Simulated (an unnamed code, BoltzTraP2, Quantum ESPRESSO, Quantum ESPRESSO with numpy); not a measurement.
# MgS: band edges in two programs, part 2 of 4

Wanted: the same band-edge quantities of MgS from two programs at one cell.

Quantum ESPRESSO 7.5 and the unnamed code; DFT PBEsol, scalar-relativistic, plane waves, GBRV ultrasoft pseudopotentials (the session's first sound run).

So far, gap on the ground-state mesh (eV): step 2 (ground state, Quantum ESPRESSO) 3.33.

### 3. Bands over the whole zone, Quantum ESPRESSO

Transport needs the bands over the whole zone. They are solved at fixed density on 20×20×20 points, with empty bands.

Contents of nscf.in:

```
&control
  verbosity = 'high'
   calculation = 'nscf'
   prefix = 'x'
   outdir = './tmp'
   pseudo_dir = './pseudo'
/
&system
  nbnd = 16
   ibrav = 0
   nat = 2
   ntyp = 2
   ecutwfc = 45.0
   ecutrho = 270.0
   occupations = 'fixed'
/
&electrons
  diago_full_acc = .true.
  diago_thr_init = 1.0d-9
   conv_thr = 1.0d-12
   mixing_beta = 0.7
   electron_maxstep = 100
/
ATOMIC_SPECIES
 Mg     24.3050  Mg.upf
 S      32.0600  S.upf
CELL_PARAMETERS angstrom
     0.000000000    2.824188178    2.824188178
     2.824188178    0.000000000    2.824188178
     2.824188178    2.824188178    0.000000000
ATOMIC_POSITIONS crystal
 Mg     0.000000000   0.000000000   0.000000000
 S      0.750000000   0.750000000   0.750000000
K_POINTS automatic
 20 20 20 0 0 0
```

The run is started by

```console
$ OMP_NUM_THREADS=1 mpirun -n 4 pw.x -nk 4 -in nscf.in > nscf.out
```

The program printed:

```text
[banner, memory and clock lines left out]
Program PWSCF v.7.5

     Atomic positions and unit cell read from directory:
     ./tmp/x.save/

     Message from routine setup:
     using ibrav=0 with symmetry is DISCOURAGED, use correct ibrav instead

     G-vector sticks info

     bravais-lattice index     =            0
     lattice parameter (alat)  =       7.5476  a.u.
     unit-cell volume          =     304.0237 (a.u.)^3
     number of atoms/cell      =            2
     number of atomic types    =            2
     number of electrons       =        16.00
     number of Kohn-Sham states=           16
     kinetic-energy cutoff     =      45.0000  Ry
     charge density cutoff     =     270.0000  Ry
     Exchange-correlation= SLA  PW   PSX  PSC
                           (   1   4  10   8   0   0   0)

     celldm(1)=   7.547576  celldm(2)=   0.000000  celldm(3)=   0.000000
     celldm(4)=   0.000000  celldm(5)=   0.000000  celldm(6)=   0.000000

     crystal axes: (cart. coord. in units of alat)
               a(1) = (   0.000000   0.707107   0.707107 )
               a(2) = (   0.707107   0.000000   0.707107 )
               a(3) = (   0.707107   0.707107   0.000000 )

     reciprocal axes: (cart. coord. in units 2 pi/alat)
               b(1) = ( -0.707107  0.707107  0.707107 )
               b(2) = (  0.707107 -0.707107  0.707107 )
               b(3) = (  0.707107  0.707107 -0.707107 )

     PseudoPot. # 1 for Mg read from file:
     ./pseudo/Mg.upf
     Pseudo is Ultrasoft, Zval = 10.0
     Using radial grid of  821 points,  7 beta functions with:
                l(1) =   0
                l(2) =   0
                l(3) =   0
                l(4) =   1
                l(5) =   1
                l(6) =   2
                l(7) =   2
     Q(r) pseudized with  8 coefficients,  rinner =    1.200   1.200   1.200
                                                       1.200   1.200

     PseudoPot. # 2 for S  read from file:
     ./pseudo/S.upf
     Pseudo is Ultrasoft + core correction, Zval =  6.0
     Using radial grid of  907 points,  6 beta functions with:
                l(1) =   0
                l(2) =   0
                l(3) =   1
                l(4) =   1
                l(5) =   2
                l(6) =   2
     Q(r) pseudized with  8 coefficients,  rinner =    1.300   1.300   1.300
                                                       1.300   1.300

     atomic species   valence    mass     pseudopotential
     Mg               10.00    24.30500     Mg( 1.00)
     S                 6.00    32.06000     S ( 1.00)

     24 Sym. Ops. (no inversion) found

   Cartesian axes

     site n.     atom                  positions (alat units)
         1        Mg     tau(   1) = (   0.0000000   0.0000000   0.0000000  )
         2        S      tau(   2) = (   1.0606602   1.0606602   1.0606602  )

   Crystallographic axes

     site n.     atom                  positions (cryst. coord.)
         1        Mg     tau(   1) = (  0.0000000  0.0000000  0.0000000  )
         2        S      tau(   2) = (  0.7500000  0.7500000  0.7500000  )

     number of k points=   256
                       cart. coord. in units 2pi/alat
        k(    1) = (   0.0000000   0.0000000   0.0000000), wk =   0.0002500
        k(    2) = (   0.0353553   0.0353553  -0.0353553), wk =   0.0020000
        k(    3) = (   0.0707107   0.0707107  -0.0707107), wk =   0.0020000
        k(    4) = (   0.1060660   0.1060660  -0.1060660), wk =   0.0020000
        k(    5) = (   0.1414214   0.1414214  -0.1414214), wk =   0.0020000
        k(    6) = (   0.1767767   0.1767767  -0.1767767), wk =   0.0020000
        [...]

                       cryst. coord.
        k(    1) = (   0.0000000   0.0000000   0.0000000), wk =   0.0002500
        k(    2) = (  -0.0000000  -0.0000000   0.0500000), wk =   0.0020000
        k(    3) = (  -0.0000000  -0.0000000   0.1000000), wk =   0.0020000
        k(    4) = (   0.0000000   0.0000000   0.1500000), wk =   0.0020000
        k(    5) = (  -0.0000000  -0.0000000   0.2000000), wk =   0.0020000
        k(    6) = (   0.0000000   0.0000000   0.2500000), wk =   0.0020000
        [...]

     Dense  grid:    22899 G-vectors     FFT dimensions: (  40,  40,  40)

     Smooth grid:    12339 G-vectors     FFT dimensions: (  36,  36,  36)

     The potential is recalculated from file :
     ./tmp/x.save/charge-density

     Starting wfcs are    9 randomized atomic wfcs +    7 random wfcs

     Band Structure Calculation
     Davidson diagonalization with overlap

     Computing kpt #:     1  of    64 on this pool

     Computing kpt #:     2  of    64 on this pool

     Computing kpt #:     3  of    64 on this pool

     Computing kpt #:     4  of    64 on this pool

     Computing kpt #:     5  of    64 on this pool

     Computing kpt #:     6  of    64 on this pool

     Computing kpt #:     7  of    64 on this pool

     Computing kpt #:     8  of    64 on this pool

     Computing kpt #:     9  of    64 on this pool

     Computing kpt #:    10  of    64 on this pool

     Computing kpt #:    11  of    64 on this pool

     Computing kpt #:    12  of    64 on this pool

     Computing kpt #:    13  of    64 on this pool

     Computing kpt #:    14  of    64 on this pool

     Computing kpt #:    15  of    64 on this pool

     Computing kpt #:    16  of    64 on this pool

[...]
Computing kpt #:    57  of    64 on this pool

     Computing kpt #:    58  of    64 on this pool

     Computing kpt #:    59  of    64 on this pool

     Computing kpt #:    60  of    64 on this pool

     Computing kpt #:    61  of    64 on this pool

     Computing kpt #:    62  of    64 on this pool

     Computing kpt #:    63  of    64 on this pool

     Computing kpt #:    64  of    64 on this pool

     ethr =  1.00E-09,  avg # of iterations = 34.5

     End of band structure calculation

          k = 0.0000 0.0000 0.0000 (  1471 PWs)   bands (ev):

   -70.4134 -37.3775 -37.3775 -37.3775  -8.2874   3.0042   3.0042   3.0042
     6.3328  10.8659  10.8659  10.8659  13.7262  13.7262  16.6210  16.8041

          k = 0.0354 0.0354-0.0354 (  1498 PWs)   bands (ev):

   -70.4134 -37.3776 -37.3775 -37.3775  -8.2725   2.8680   2.9950   2.9950
     6.4674  10.8256  10.9002  10.9002  13.6182  13.6182  16.5167  16.8952

          k = 0.0707 0.0707-0.0707 (  1522 PWs)   bands (ev):

   -70.4134 -37.3779 -37.3776 -37.3776  -8.2289   2.5199   2.9686   2.9686
     6.8045  10.7283  10.9904  10.9904  13.3803  13.3803  16.1689  17.2800

          k = 0.1061 0.1061-0.1061 (  1528 PWs)   bands (ev):

   -70.4134 -37.3782 -37.3777 -37.3777  -8.1591   2.0646   2.9286   2.9286
     7.2187  10.6326  11.0938  11.0938  13.1689  13.1689  15.7521  17.8863

     [... levels at further points cut ...]
          k =-0.7071 0.3536 0.0000 (  1564 PWs)   bands (ev):

   -70.4133 -37.3798 -37.3792 -37.3786  -7.3429   0.6712   1.1193   1.6387
     8.3882  10.9078  11.0566  11.4394  15.5836  16.6682  16.7102  17.9873

     highest occupied, lowest unoccupied level (ev):     3.0042    6.3328

     XML data file, pseudopotentials, collected wavefunctions
```

This step gave:

```yaml
gap_on_the_band_mesh: 3.329 eV
```

### 4. Effective masses, Quantum ESPRESSO

Central differences along 13 directions give the curvature at each extremum. Two step lengths are used, which the caption names.

bands.in, as its differences from nscf.in of step 3:

```diff
@@ -2,3 +2,3 @@
   verbosity = 'high'
-   calculation = 'nscf'
+   calculation = 'bands'
    prefix = 'x'
@@ -33,3 +33,12 @@
  S      0.750000000   0.750000000   0.750000000
-K_POINTS automatic
- 20 20 20 0 0 0
+K_POINTS crystal
+ 159
+   0.000000000  0.000000000  0.000000000 1
+   0.000000000  0.003595868  0.003595868 1
+   0.003595868  0.000000000  0.003595868 1
+   0.003595868  0.003595868  0.000000000 1
+   0.002542663  0.002542663  0.005085325 1
+  -0.002542663  0.002542663  0.000000000 1
+   0.002542663  0.005085325  0.002542663 1
+  -0.002542663  0.000000000  0.002542663 1
+      [... 151 more points cut here ...]
```

The run is started by

```console
$ OMP_NUM_THREADS=1 mpirun -n 4 pw.x -nk 4 -in bands.in > bands.out
```

The program printed:

```text
[banner, memory and clock lines left out]
Program PWSCF v.7.5

     Atomic positions and unit cell read from directory:
     ./tmp/x.save/

     Message from routine setup:
     using ibrav=0 with symmetry is DISCOURAGED, use correct ibrav instead

     G-vector sticks info

     bravais-lattice index     =            0
     lattice parameter (alat)  =       7.5476  a.u.
     unit-cell volume          =     304.0237 (a.u.)^3
     number of atoms/cell      =            2
     number of atomic types    =            2
     number of electrons       =        16.00
     number of Kohn-Sham states=           16
     kinetic-energy cutoff     =      45.0000  Ry
     charge density cutoff     =     270.0000  Ry
     Exchange-correlation= SLA  PW   PSX  PSC
                           (   1   4  10   8   0   0   0)

     celldm(1)=   7.547576  celldm(2)=   0.000000  celldm(3)=   0.000000
     celldm(4)=   0.000000  celldm(5)=   0.000000  celldm(6)=   0.000000

     crystal axes: (cart. coord. in units of alat)
               a(1) = (   0.000000   0.707107   0.707107 )
               a(2) = (   0.707107   0.000000   0.707107 )
               a(3) = (   0.707107   0.707107   0.000000 )

     reciprocal axes: (cart. coord. in units 2 pi/alat)
               b(1) = ( -0.707107  0.707107  0.707107 )
               b(2) = (  0.707107 -0.707107  0.707107 )
               b(3) = (  0.707107  0.707107 -0.707107 )

     PseudoPot. # 1 for Mg read from file:
     ./pseudo/Mg.upf
     Pseudo is Ultrasoft, Zval = 10.0
     Using radial grid of  821 points,  7 beta functions with:
                l(1) =   0
                l(2) =   0
                l(3) =   0
                l(4) =   1
                l(5) =   1
                l(6) =   2
                l(7) =   2
     Q(r) pseudized with  8 coefficients,  rinner =    1.200   1.200   1.200
                                                       1.200   1.200

     PseudoPot. # 2 for S  read from file:
     ./pseudo/S.upf
     Pseudo is Ultrasoft + core correction, Zval =  6.0
     Using radial grid of  907 points,  6 beta functions with:
                l(1) =   0
                l(2) =   0
                l(3) =   1
                l(4) =   1
                l(5) =   2
                l(6) =   2
     Q(r) pseudized with  8 coefficients,  rinner =    1.300   1.300   1.300
                                                       1.300   1.300

     atomic species   valence    mass     pseudopotential
     Mg               10.00    24.30500     Mg( 1.00)
     S                 6.00    32.06000     S ( 1.00)

     24 Sym. Ops. (no inversion) found

   Cartesian axes

     site n.     atom                  positions (alat units)
         1        Mg     tau(   1) = (   0.0000000   0.0000000   0.0000000  )
         2        S      tau(   2) = (   1.0606602   1.0606602   1.0606602  )

   Crystallographic axes

     site n.     atom                  positions (cryst. coord.)
         1        Mg     tau(   1) = (  0.0000000  0.0000000  0.0000000  )
         2        S      tau(   2) = (  0.7500000  0.7500000  0.7500000  )

     number of k points=   159
                       cart. coord. in units 2pi/alat
        k(    1) = (   0.0000000   0.0000000   0.0000000), wk =   0.0125786
        k(    2) = (   0.0050853  -0.0000000   0.0000000), wk =   0.0125786
        k(    3) = (  -0.0000000   0.0050853   0.0000000), wk =   0.0125786
        k(    4) = (   0.0000000  -0.0000000   0.0050853), wk =   0.0125786
        k(    5) = (   0.0035959   0.0035959   0.0000000), wk =   0.0125786
        k(    6) = (   0.0035959  -0.0035959   0.0000000), wk =   0.0125786
        [...]

                       cryst. coord.
        k(    1) = (   0.0000000   0.0000000   0.0000000), wk =   0.0125786
        k(    2) = (   0.0000000   0.0035959   0.0035959), wk =   0.0125786
        k(    3) = (   0.0035959   0.0000000   0.0035959), wk =   0.0125786
        k(    4) = (   0.0035959   0.0035959   0.0000000), wk =   0.0125786
        k(    5) = (   0.0025427   0.0025427   0.0050853), wk =   0.0125786
        k(    6) = (  -0.0025427   0.0025427  -0.0000000), wk =   0.0125786
        [...]

     Dense  grid:    22899 G-vectors     FFT dimensions: (  40,  40,  40)

     Smooth grid:    12339 G-vectors     FFT dimensions: (  36,  36,  36)

     The potential is recalculated from file :
     ./tmp/x.save/charge-density

     Starting wfcs are    9 randomized atomic wfcs +    7 random wfcs

     Band Structure Calculation
     Davidson diagonalization with overlap

     Computing kpt #:     1  of    40 on this pool

     Computing kpt #:     2  of    40 on this pool

     Computing kpt #:     3  of    40 on this pool

     Computing kpt #:     4  of    40 on this pool

     Computing kpt #:     5  of    40 on this pool

     Computing kpt #:     6  of    40 on this pool

     Computing kpt #:     7  of    40 on this pool

     Computing kpt #:     8  of    40 on this pool

     Computing kpt #:     9  of    40 on this pool

     Computing kpt #:    10  of    40 on this pool

     Computing kpt #:    11  of    40 on this pool

     Computing kpt #:    12  of    40 on this pool

     Computing kpt #:    13  of    40 on this pool

     Computing kpt #:    14  of    40 on this pool

     Computing kpt #:    15  of    40 on this pool

     Computing kpt #:    16  of    40 on this pool

[...]
Computing kpt #:    33  of    40 on this pool

     Computing kpt #:    34  of    40 on this pool

     Computing kpt #:    35  of    40 on this pool

     Computing kpt #:    36  of    40 on this pool

     Computing kpt #:    37  of    40 on this pool

     Computing kpt #:    38  of    40 on this pool

     Computing kpt #:    39  of    40 on this pool

     Computing kpt #:    40  of    40 on this pool

     ethr =  1.00E-09,  avg # of iterations = 53.6

     End of band structure calculation

          k = 0.0000 0.0000 0.0000 (  1471 PWs)   bands (ev):

   -70.4134 -37.3775 -37.3775 -37.3775  -8.2874   3.0042   3.0042   3.0042
     6.3328  10.8659  10.8659  10.8659  13.7262  13.7262  16.6210  16.8041

          k = 0.0051-0.0000 0.0000 (  1471 PWs)   bands (ev):

   -70.4134 -37.3775 -37.3775 -37.3775  -8.2873   3.0034   3.0040   3.0040
     6.3338  10.8654  10.8663  10.8663  13.7244  13.7264  16.6207  16.8045

          k =-0.0000 0.0051 0.0000 (  1471 PWs)   bands (ev):

   -70.4134 -37.3775 -37.3775 -37.3775  -8.2873   3.0034   3.0040   3.0040
     6.3338  10.8654  10.8663  10.8663  13.7244  13.7264  16.6207  16.8045

          k = 0.0000-0.0000 0.0051 (  1471 PWs)   bands (ev):

   -70.4134 -37.3775 -37.3775 -37.3775  -8.2873   3.0034   3.0040   3.0040
     6.3338  10.8654  10.8663  10.8663  13.7244  13.7264  16.6207  16.8045

     [... levels at further points cut ...]
          k = 0.0110-0.0110-0.0110 (  1471 PWs)   bands (ev):

   -70.4134 -37.3775 -37.3775 -37.3775  -8.2859   2.9904   3.0033   3.0033
     6.3465  10.8618  10.8693  10.8693  13.7149  13.7149  16.6156  16.8074

     XML data file, pseudopotentials, collected wavefunctions
```

This step gave:

```
gap                             : 3.329 eV
least direct gap at the extrema : 3.329 eV
```

Principal masses from central differences at 0.008 and 0.03 1/Å; none where several bands meet, where no mass tensor could be fitted or where the gap at the point is too small for a parabola; 0.04 and 0.08 1/Å away from Γ, where the plane-wave count jumps with k. Band extrema:

```tsv
band	point	k1	k2	k3	valleys in the zone	degeneracy	E - E_VBM (eV)	direct gap there (eV)	m1 (m_e)	m2 (m_e)	m3 (m_e)	DOS mass of one valley (m_e)	conductivity mass (m_e)	non-parabolicity (1/eV)
conduction	Γ	0	0	0	1	1	3.329	3.329	0.25	0.25	0.25	0.25	0.25	-
conduction	X	0	0.5	0.5	3	1	3.704	4.758	0.383	0.383	0.6	0.445	0.435	-
valence	Γ	0	0	0	1	3	0	3.329	-	-	-	-	-	-
```

Cartesian directions of the cell. Directional masses, by row:

```tsv
band	point	branch from the edge	offset from the edge (eV)	m along 100 (m_e)	m along 010 (m_e)	m along 001 (m_e)	m along 110 (m_e)	m along 101 (m_e)	m along 011 (m_e)	m along 111 (m_e)
conduction	Γ	1	0	0.25	0.25	0.25	0.25	0.25	0.25	0.25
conduction	X	1	0	0.601	0.382	0.382	0.467	0.467	0.384	0.436
valence	Γ	1	0	1.45	1.45	1.45	19.5	19.5	19.5	3.8
valence	Γ	2	0	1.45	1.45	1.45	1.45	1.45	1.45	3.8
valence	Γ	3	0	0.314	0.314	0.314	0.262	0.262	0.262	0.248
```

The refined gap is 3.329 eV, within a few meV of the value on the ground-state mesh. The valence top is threefold here, which spin–orbit coupling would split.

### 5. Transport from the interpolated bands, Quantum ESPRESSO

The bands are interpolated by star functions and summed on a fine mesh. With rigid bands and one relaxation time τ, the Seebeck coefficient is free of τ and the conductivities scale with it.

This step: DFT PBEsol, scalar-relativistic, plane waves, GBRV ultrasoft pseudopotentials (Quantum ESPRESSO with numpy post-processing).

This step gave:

| Property | Result |
| --- | --- |
| hole density-of-states mass at 300 K | 6.05 m_e, all valleys |
| electron density-of-states mass at 300 K | 0.259 m_e, all valleys; rough where light |
| gap used | 3.329 eV |

Mean of the diagonal. Table of Seebeck coefficient by n-type doping:

```tsv
n-type doping (cm^-3)	300 K (μV/K)	600 K (μV/K)	900 K (μV/K)
1.0e17	-516	-607	-677
1.0e18	-319	-409	-479
3.0e18	-228	-317	-386
1.0e19	-138	-219	-287
3.0e19	-76.3	-142	-207
1.0e20	-39.7	-91.8	-147
3.0e20	-47.5	-86.1	-121
1.0e21	-29.1	-57.1	-82.6
```

Mean of the diagonal. Table of Seebeck coefficient by p-type doping:

```tsv
p-type doping (cm^-3)	300 K (μV/K)	600 K (μV/K)	900 K (μV/K)
1.0e17	912	1000	1052
1.0e18	713	801	854
3.0e18	619	707	759
1.0e19	515	603	656
3.0e19	421	509	561
1.0e20	318	405	458
3.0e20	228	312	364
1.0e21	137	214	263
```

Settings: bands on 20×20×20 points, 1607 star functions (5 a point), sums on 120×120×120; no shift of the gap.

(Continued in part 3 of 4.)

[Launcher and loader lines and one remark on files are left out of these logs.]

[Logs are printed without paths, hosts, clocks, repeated set-up lines and the standing remarks that a program may print on its own settings, such as how far it seeks lower states.]

[Hosts, paths, dates, database ids (printed as entryN), source tags and the programs' standing remarks are cut or masked in the printed files.]
